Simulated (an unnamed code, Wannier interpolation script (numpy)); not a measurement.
# Strain and the Hall conductivities of InRh

How sensitive is the Hall response of InRh to the lattice?

Method: PBE, plane waves, spinors with spin–orbit coupling; Wannier interpolation on the unnamed code's states.

**1. The structure**

The structure is cubic, space group Pm-3m (No. 221). The conventional cell has a = 3.196 Å, b = 3.196 Å, c = 3.196 Å, α = 90.00°, β = 90.00°, γ = 90.00°. Nearest to In lie 8 Rh at 2.77 Å. Nearest to Rh lie 8 In at 2.77 Å. Farther neighbours are not listed.

The cell is taken from the Crystallography Open Database. 

**2. SCF on spinors, the unnamed code**

Without spin–orbit coupling the spin Hall conductivity of a non-magnetic crystal vanishes, so the run uses two-component states. It also sets the energy scale for the windows of the Wannier step. A path through the zone is solved too, as a test for the model.

Input file input.yaml:

```yaml
crystal:
  lattice:
    - [3.196, 0.0, 0.0]
    - [0.0, 3.196, 0.0]
    - [0.0, 0.0, 3.196]
  atoms:
    - { symbol: In, position: [0.5, 0.5, 0.5] }
    - { symbol: Rh, position: [0.0, 0.0, 0.0] }
kpoints:
  mp_grid: { grid: [7, 7, 7] }
  band_path:
    path:
      - [0.0, 0.0, 0.0]
      - [0.0, 0.5, 0.0]
      - [0.5, 0.5, 0.0]
      - [0.0, 0.0, 0.0]
      - [0.5, 0.5, 0.5]
      - [0.0, 0.5, 0.0]
    npoints: 15
scf:
  occupations: { method: fermi_dirac, width: 0.05 }
  n_extra_bands: 16
  max_iter: 120
hamiltonian:
  xc: pbe
magnetization:
  noncollinear: true
  spin_orbit: true
output:
  write_bands: true
  eigenvalues: true
checkpoint:
  write: ck
```

Run with:

```console
dft run input.yaml --threads 4 --pin off --max-ram 9216MiB --backend cpu --events-out ev --progress --plain --runs-dir out
```

Numbers of over 12 decimals in the logs are rounded to 6 here.

The log of the run:

```text
scf.n_extra_bands = 16 over 30 filled bands (N_el = 30.0): the run solves 46 bands
Engine: dft, x86_64-unknown-linux-gnu
Pseudopotentials: kind: paw_fr
Pseudopotential: In, paw_fr, valence charge 13, recommended cutoff 420 eV (normal), In.paw#standard-fr
Pseudopotential: Rh, paw_fr, valence charge 17, recommended cutoff 420 eV (normal), Rh.paw#standard-fr
Functional definition: PBE
[...]
k-point 0: bands = [... 26 lower, 16.9109, 16.9109, 17.1643, 17.1643, 22.2931, 22.2931, 23.0813, 23.0813, ... 12 higher]
  k-point 1: bands = [... 26 lower, 16.6962, 16.6962, 17.0203, 17.0203, 21.1039, 21.1039, 23.3573, 23.3573, ... 12 higher]
  k-point 2: bands = [... 26 lower, 16.1237, 16.1237, 16.9398, 16.9398, 18.9896, 18.9896, 25.2127, 25.2127, ... 12 higher]
  k-point 19: bands = [... 26 lower, 17.5124, 17.5124, 19.0816, 19.0816, 20.4385, 20.4385, 22.0770, 22.0770, ... 12 higher]
[key lines of the parts left out:]
SCF converged after 8 iterations
Magnetization: |M| = 0.0000 μB,  M = (+0.0000, +0.0000, +0.0000) μB
Free energy (F): -12005.239590 eV
Fermi energy:    18.321670 eV
```

The job ended after 4.2 s (4 threads of Intel Xeon Platinum 8488C (Sapphire Rapids), shared host; peak memory 0.53 GiB).

Numbers from this step:

```
Fermi energy : 18.32 eV
```

The run, held to time reversal, converged; its Fermi energy lies at 18.32 eV on this program's zero.

**3. The Wannier set**

Hall sums need up to millions of k-points, far too many to solve directly. Wannier functions carry the Hamiltonian from a coarse mesh to any point. States in the frozen window are kept exactly on the mesh, and the wide outer window gives the s and p orbitals states to project on.

Trial orbitals: In 5s, In 5p, Rh 5s, Rh 5p and Rh 4d (26 spinor functions). The windows are counted from the Fermi energy of the run before: outer to 38.7 eV above it, frozen to 3.0 eV.

input.yaml, the sections that differ from step 2:

```yaml
kpoints:
  mp_grid: { grid: [7, 7, 7] }
checkpoint:
  read: ck
output:
  wannier:
    kmesh: [4, 4, 4]
    projections:
      - { species: In, l: s, shell: 5 }
      - { species: In, l: p, shell: 5 }
      - { species: Rh, l: s, shell: 5 }
      - { species: Rh, l: p, shell: 5 }
      - { species: Rh, l: d, shell: 4 }
    seedname: w
    disentanglement: { window: [7.63, 56.99], frozen_window: [7.63, 21.32] }
# crystal, scf, hamiltonian, magnetization: as in step 2
```

The log of the run:

```text
Rh: the file doesn't list 5p, so it is added from the neutral free atom; the dataset's partial waves leave at most 1.1e-4 of an orbital's norm unspanned inside its sphere
[...]
Crystal: 2 atoms, lattice volume = 32.645 Å³
Basis set: ecut = 420 eV, 619 PW (Γ)
Bands: 46, of which v1, the nominal top of the filled ones, is band 30 counted from 1 (29 counted from 0)
[...]
k-point 0: bands = [... 26 lower, 16.9109, 16.9109, 17.1643, 17.1643, 22.2931, 22.2931, 23.0813, 23.0813, ... 12 higher]
  k-point 1: bands = [... 26 lower, 16.6962, 16.6962, 17.0203, 17.0203, 21.1039, 21.1039, 23.3573, 23.3573, ... 12 higher]
  k-point 2: bands = [... 26 lower, 16.1237, 16.1237, 16.9398, 16.9398, 18.9896, 18.9896, 25.2128, 25.2128, ... 12 higher]
  k-point 19: bands = [... 26 lower, 17.5124, 17.5124, 19.0816, 19.0816, 20.4385, 20.4385, 22.0770, 22.0770, ... 12 higher]
[key lines of the parts left out:]
SCF converged after 3 iterations
Magnetization: |M| = 0.0000 μB,  M = (+0.0000, +0.0000, +0.0000) μB
Free energy (F): -12005.239590 eV
Fermi energy:    18.321674 eV
```

Run time: 6.6 s. Hardware: 4 threads; peak memory 0.64 GiB; 20 s of CPU time.

The run warns that some states missed the solver's threshold; the test on the path below shows whether that reached the model.

The run wrote the overlaps, projections and energies for the next step.

**4. Berry-phase sums**

The spin Berry curvature peaks sharply where spin–orbit coupling splits states near the Fermi energy, so the sum is repeated on finer meshes, and a temperature smooths the occupation step.

A script picks the subspace from the projections, lowers the spread by a short descent, and takes spin and orbital operators from the orthonormalised projections. Pairs of states closer than 0.02 eV are damped in the spin and orbital sums (the key broadening serves the optics alone). Meshes are rounded to multiples of the Wannier mesh, and the results are averaged over the point group, which imposes its zeros and equalities. The tops of the windows are set anew from the energies on the Wannier mesh. 

Input file berry.in:

```
seed = w
model = projections
fermi_energy = 18.32167
temperature = 100
threads = 4
electrons = 12
meshes = 32 32 32  64 64 64  100 100 100
reduce_mesh = true
outer_window = 7.63 55.41
frozen_window = 7.63 21.32
subspace_iterations = 15
spread_steps = 150
start = atomic
broadening = 0.1
bands_file = bands.tsv
path = 0 0 0  0 0.5 0  0.5 0.5 0  0 0 0  0.5 0.5 0.5  0 0.5 0
check_window = 1.5
```

Run with:

```console
python berry.py berry.in
```

The log of the run:

```text
Wannier interpolation of Berry-phase quantities

 bands 84, functions 26, k-points 64 (4 4 4), neighbours 6
 states in the outer window: 56 to 64; frozen: 12 to 16
 subspace: Omega_I = 22.6791 A^2 after 15 iterations; least singular value of the projections 8.36e-02; spread descent 30 steps; share on the trial orbitals 0.9811
 total spread 36.7804 A^2
   n      centre (A)                     spread (A^2)
   1    1.5980    1.5980    1.5980     1.5011
   2    1.5980    1.5980    1.5980     1.5011
   3    1.5980    1.5980    1.5980     1.6375
   4    1.5980    1.5980    1.5980     1.6375
   5    1.5980    1.5980    1.5980     1.6375
   6    1.5980    1.5980    1.5980     1.6375
[...]
sums are averaged over 96 operations of the point group (48 with time reversal)
 Fermi level of the model for 12 electrons at 100 K: 18.2767 eV (-45 meV from the typed one)

 bands on the path within 1.5 eV of the Fermi level: miss against the run's own, r.m.s. 44.5 meV, largest 250 meV (502 levels)
 model ready after 5 s

 anomalous Hall conductivity at the Fermi level (S/cm)
   mesh            T = 0: yz          zx          xy    |  T: yz          zx          xy       seconds   points summed
   32   32   32          0.0         0.0         0.0  |         0.0         0.0         0.0       9.6     32768
   64   64   64          0.0         0.0         0.0  |         0.0         0.0         0.0       3.2     10560
  100  100  100          0.0         0.0         0.0  |         0.0         0.0         0.0       8.5     29120
 mesh 32 32 32: spin Hall z:xy x:yz y:zx     167.9     167.9     167.9; orbital     790.9     790.9     790.9; Nernst   0.000   0.000   0.000
 mesh 64 64 64: spin Hall z:xy x:yz y:zx     168.6     168.6     168.6; orbital     803.1     803.1     803.1; Nernst   0.000   0.000   0.000
 mesh 100 100 100: spin Hall z:xy x:yz y:zx     168.7     168.7     168.7; orbital     780.0     780.0     780.0; Nernst   0.000   0.000   0.000
 largest part removed by the averaging on the shifted mesh 32 32 32 (noise of model and mesh): ahc 0, shc 18, ohc 59

 at the Fermi level, T = 100 K: states below 12.001, density of states 1.941 /eV a cell
[...]
plasma energies xx yy zz (eV):    4.769    4.769    4.769
[...]
spin Hall conductivity ((hbar/e) S/cm); rows current, columns field
   x         0.0        0.0        0.0
             0.0        0.0      168.7
             0.0     -168.7        0.0
   y         0.0        0.0     -168.7
             0.0        0.0        0.0
           168.7        0.0        0.0
   z         0.0      168.7        0.0
          -168.7        0.0        0.0
             0.0        0.0        0.0
 orbital (atom-centred) Hall conductivity ((hbar/e) S/cm); rows current, columns field
   x         0.0        0.0        0.0
             0.0        0.0      780.0
             0.0     -780.0        0.0
   y         0.0        0.0     -780.0
             0.0        0.0        0.0
           780.0        0.0        0.0
   z         0.0      780.0        0.0
          -780.0        0.0        0.0
             0.0        0.0        0.0
[...]
done after 26 s
```

It took 27 s on 4 threads; peak memory 0.26 GiB.

Counting electrons on the dense mesh moves the Fermi energy by -45 meV from the typed one; the mesh and smearing of the self-consistent run and the miss of the model all enter. All sums of the script use the moved value.

The model follows the run's bands within 1.5 eV of the Fermi energy to 45 meV r.m.s. and 250 meV at worst, inside the 50 and 400 meV that were set as limits.

On the meshes from coarse to fine the spin Hall component z:xy at 100 K reads 168, 169 and 169 (hbar/e) S/cm. The last step changes it by under 1 %, so at the Fermi energy the sum has settled for this model.

T = 100 K, mesh [100, 100, 100]. Spin Hall conductivity, z:xy = x:yz = y:zx against shift of the Fermi energy, zero at the neutral filling:

| shift of the Fermi energy (eV) | spin Hall conductivity, z:xy = x:yz = y:zx ((hbar/e) S/cm) |
| --- | --- |
| -1.50 | 186 |
| -1.40 | 256 |
| -1.30 | 262 |
| -1.20 | 218 |
| -1.10 | 206 |
| -1.00 | 199 |
| -0.90 | 202 |
| -0.80 | 227 |
| -0.65 | 250 |
| -0.55 | 269 |
| -0.45 | 252 |
| -0.35 | 227 |
| -0.25 | 209 |
| -0.15 | 191 |
| -0.05 | 171 |
| 0.00 | 169 |
| 0.05 | 161 |
| 0.15 | 144 |
| 0.25 | 126 |
| 0.35 | 109 |
| 0.45 | 106 |
| 0.55 | 80.1 |
| 0.65 | 43.2 |
| 0.80 | 16.1 |
| 0.90 | 0.2 |
| 1.00 | 3.1 |
| 1.10 | 18.6 |
| 1.20 | 37.8 |
| 1.30 | 58.8 |
| 1.40 | 87.6 |
| 1.50 | 170 |

**5. Self-consistent run, the unnamed code**

The cell is changed (axial strain +0.040, counted from the unstrained cell), and the chain is run anew.

The cell differs from the one that the last finished run ended in (a 3.196 → 3.134 Å, b 3.196 → 3.134 Å, c 3.196 → 3.324 Å).

input.yaml, the sections that differ from step 3:

```yaml
crystal:
  lattice:
    - [3.13393584, 0.0, 0.0]
    - [0.0, 3.13393584, 0.0]
    - [0.0, 0.0, 3.32384]
  atoms:
    - { symbol: In, position: [0.5, 0.5, 0.5] }
    - { symbol: Rh, position: [0.0, 0.0, 0.0] }
kpoints:
  mp_grid: { grid: [7, 7, 6] }
  band_path:
    path:
      - [0.0, 0.0, 0.0]
      - [0.0, 0.5, 0.0]
      - [0.5, 0.5, 0.0]
      - [0.0, 0.0, 0.0]
      - [0.0, 0.0, 0.5]
      - [0.0, 0.5, 0.5]
    npoints: 15
output:
  write_bands: true
  eigenvalues: true
checkpoint:
  write: ck
# scf, hamiltonian, magnetization: as in step 3
```

Run with:

```console
dft run input.yaml --threads 4 --pin off --max-ram 9216MiB --backend cpu --events-out ev --progress --plain --runs-dir out
```

The log of the run:

```text
[...]
Crystal: 2 atoms, lattice volume = 32.645 Å³
Basis set: ecut = 420 eV, 659 PW (Γ)
Bands: 46, of which v1, the nominal top of the filled ones, is band 30 counted from 1 (29 counted from 0)
Symmetry: 16 space group operations + 16 with time reversal
[...]
k-points: 40 of 294
Projection manifold: j_resolved (fully-relativistic pseudo-atomic orbitals)
[...]
k-point 0: bands = [... 26 lower, 16.9481, 16.9481, 17.2022, 17.2022, 21.6364, 21.6364, 23.2193, 23.2193, ... 12 higher]
  k-point 1: bands = [... 26 lower, 16.6455, 16.6455, 17.1206, 17.1206, 19.8965, 19.8965, 24.0710, 24.0710, ... 12 higher]
  k-point 2: bands = [... 26 lower, 16.0854, 16.0854, 17.0519, 17.0519, 18.1083, 18.1083, 26.3135, 26.3135, ... 12 higher]
  k-point 39: bands = [... 26 lower, 17.6027, 17.6027, 18.9707, 18.9707, 21.1305, 21.1305, 21.3793, 21.3793, ... 12 higher]
[key lines of the parts left out:]
SCF converged after 8 iterations
Magnetization: |M| = 0.0000 μB,  M = (+0.0000, +0.0000, +0.0000) μB
Free energy (F): -12005.240074 eV
Fermi energy:    18.082202 eV
```

Wall time 3.8 s (4 threads); peak memory 0.58 GiB; 14 s of CPU time.

Numbers from this step:

| Item | Value |
| --- | --- |
| Fermi energy | 18.08 eV |

The run, held to time reversal, converged; its Fermi energy lies at 18.08 eV on this program's zero.

**6. The Wannier set**

The Wannier step is made anew for this run.

Trial orbitals: In 5s, In 5p, Rh 5s, Rh 5p and Rh 4d (26 spinor functions). The windows are counted from the Fermi energy of the run before: outer to 38.7 eV above it, frozen to 3.0 eV.

input.yaml, the sections that differ from step 5:

```yaml
kpoints:
  mp_grid: { grid: [7, 7, 6] }
checkpoint:
  read: ck
output:
  wannier:
    kmesh: [5, 5, 4]
    projections:
      - { species: In, l: s, shell: 5 }
      - { species: In, l: p, shell: 5 }
      - { species: Rh, l: s, shell: 5 }
      - { species: Rh, l: p, shell: 5 }
      - { species: Rh, l: d, shell: 4 }
    seedname: w
    disentanglement: { window: [7.62, 56.75], frozen_window: [7.62, 21.08] }
# crystal, scf, hamiltonian, magnetization: as in step 5
```

The log of the run:

```text
[...]
Crystal: 2 atoms, lattice volume = 32.645 Å³
Basis set: ecut = 420 eV, 659 PW (Γ)
Bands: 46, of which v1, the nominal top of the filled ones, is band 30 counted from 1 (29 counted from 0)
Symmetry: 16 space group operations + 16 with time reversal
[...]
k-points: 40 of 294
Projection manifold: j_resolved (fully-relativistic pseudo-atomic orbitals)
[...]
k-point 0: bands = [... 26 lower, 16.9480, 16.9480, 17.2022, 17.2022, 21.6364, 21.6364, 23.2193, 23.2193, ... 12 higher]
  k-point 1: bands = [... 26 lower, 16.6454, 16.6454, 17.1206, 17.1206, 19.8965, 19.8965, 24.0710, 24.0710, ... 12 higher]
  k-point 2: bands = [... 26 lower, 16.0854, 16.0854, 17.0519, 17.0519, 18.1082, 18.1082, 26.3135, 26.3135, ... 12 higher]
  k-point 39: bands = [... 26 lower, 17.6027, 17.6027, 18.9707, 18.9707, 21.1304, 21.1304, 21.3793, 21.3793, ... 12 higher]
[key lines of the parts left out:]
SCF converged after 3 iterations
Magnetization: |M| = 0.0000 μB,  M = (+0.0000, +0.0000, +0.0000) μB
Free energy (F): -12005.240074 eV
Fermi energy:    18.082176 eV
```

The job ended after 11 s (4 threads; peak memory 0.77 GiB; 33 s of CPU time).

The run warns that some states missed the solver's threshold; the test on the path below shows whether that reached the model.

The run wrote the overlaps, projections and energies for the next step.

**7. Sums over the zone**

The script again builds its own model from the overlaps and sums it.

Input file berry.in:

```
seed = w
model = projections
fermi_energy = 18.08220
temperature = 100
threads = 4
electrons = 12
meshes = 25 25 20  55 55 44  85 85 68
reduce_mesh = true
outer_window = 7.62 56.27
frozen_window = 7.62 21.08
subspace_iterations = 15
spread_steps = 150
start = atomic
broadening = 0.1
bands_file = bands.tsv
path = 0 0 0  0 0.5 0  0.5 0.5 0  0 0 0  0 0 0.5  0 0.5 0.5
check_window = 1.5
```

Run with:

```console
python berry.py berry.in
```

The log of the run:

```text
Wannier interpolation of Berry-phase quantities

 bands 84, functions 26, k-points 100 (5 5 4), neighbours 6
 states in the outer window: 58 to 64; frozen: 12 to 16
 subspace: Omega_I = 23.0895 A^2 after 15 iterations; least singular value of the projections 7.96e-02; spread descent 18 steps; share on the trial orbitals 0.9823
 total spread 37.6430 A^2
   n      centre (A)                     spread (A^2)
   1    1.5670    1.5670    1.6619     1.5513
   2    1.5670    1.5670    1.6619     1.5513
   3    1.5670    1.5670    1.6619     1.6856
   4    1.5670    1.5670    1.6619     1.6856
   5    1.5670    1.5670    1.6619     1.6792
   6    1.5670    1.5670    1.6619     1.6792
[...]
sums are averaged over 32 operations of the point group (16 with time reversal)
 Fermi level of the model for 12 electrons at 100 K: 18.1270 eV (+45 meV from the typed one)

 bands on the path within 1.5 eV of the Fermi level: miss against the run's own, r.m.s. 18.7 meV, largest 119 meV (526 levels)
 model ready after 7 s

 anomalous Hall conductivity at the Fermi level (S/cm)
   mesh            T = 0: yz          zx          xy    |  T: yz          zx          xy       seconds   points summed
   25   25   20          0.0         0.0         0.0  |         0.0         0.0         0.0       4.0     12500
   55   55   44          0.0         0.0         0.0  |         0.0         0.0         0.0       4.1     12600
   85   85   68          0.0         0.0         0.0  |         0.0         0.0         0.0      12.6     40500
 mesh 25 25 20: spin Hall z:xy x:yz y:zx     288.1     216.8     176.9; orbital     490.0     686.4     984.9; Nernst   0.000   0.000   0.000
 mesh 55 55 44: spin Hall z:xy x:yz y:zx     190.1     205.0     198.5; orbital     443.1     581.7     959.6; Nernst   0.000   0.000   0.000
 mesh 85 85 68: spin Hall z:xy x:yz y:zx     185.5     204.1     210.3; orbital     452.5     585.2     971.6; Nernst   0.000   0.000   0.000
 largest part removed by the averaging on the shifted mesh 25 25 20 (noise of model and mesh): ahc 0, shc 62, ohc 36

 at the Fermi level, T = 100 K: states below 12.001, density of states 0.723 /eV a cell
[...]
plasma energies xx yy zz (eV):    4.678    4.678    5.983
[...]
spin Hall conductivity ((hbar/e) S/cm); rows current, columns field
   x         0.0        0.0        0.0
             0.0        0.0      204.1
             0.0     -210.3        0.0
   y         0.0        0.0     -204.1
             0.0        0.0        0.0
           210.3        0.0        0.0
   z         0.0      185.5        0.0
          -185.5        0.0        0.0
             0.0        0.0        0.0
 orbital (atom-centred) Hall conductivity ((hbar/e) S/cm); rows current, columns field
   x         0.0        0.0        0.0
             0.0        0.0      585.2
             0.0     -971.6        0.0
   y         0.0        0.0     -585.2
             0.0        0.0        0.0
           971.6        0.0        0.0
   z         0.0      452.5        0.0
          -452.5        0.0        0.0
             0.0        0.0        0.0
[...]
done after 27 s
```

Elapsed: 28 s, on 4 threads; peak memory 0.37 GiB.

Counting electrons on the dense mesh moves the Fermi energy by +45 meV from the typed one; the mesh and smearing of the self-consistent run and the miss of the model all enter. All sums of the script use the moved value.

The model follows the run's bands within 1.5 eV of the Fermi energy to 19 meV r.m.s. and 119 meV at worst, inside the 50 and 400 meV that were set as limits.

On the meshes from coarse to fine the spin Hall component z:xy at 100 K reads 288, 190 and 186 (hbar/e) S/cm. The last step changes it by about 2 %.

(Continued in part 2 of 2.)

[Logs and program files are shortened in this print: banners, set-up blocks, solver, clock and traceback lines can be left out without a mark of their own.]

[Logs are printed without paths, hosts, clocks, repeated set-up lines and the standing remarks that a program may print on its own settings, such as how far it seeks lower states.]

[Hosts, paths, dates, database ids (printed as entryN), source tags and the programs' standing remarks are cut or masked in the printed files.]

[Where a cell is said to come from a database of computed structures, the database is the Materials Project.]

[Lattice constants of own cells that a recipe calls measured were typed without a cited source.]
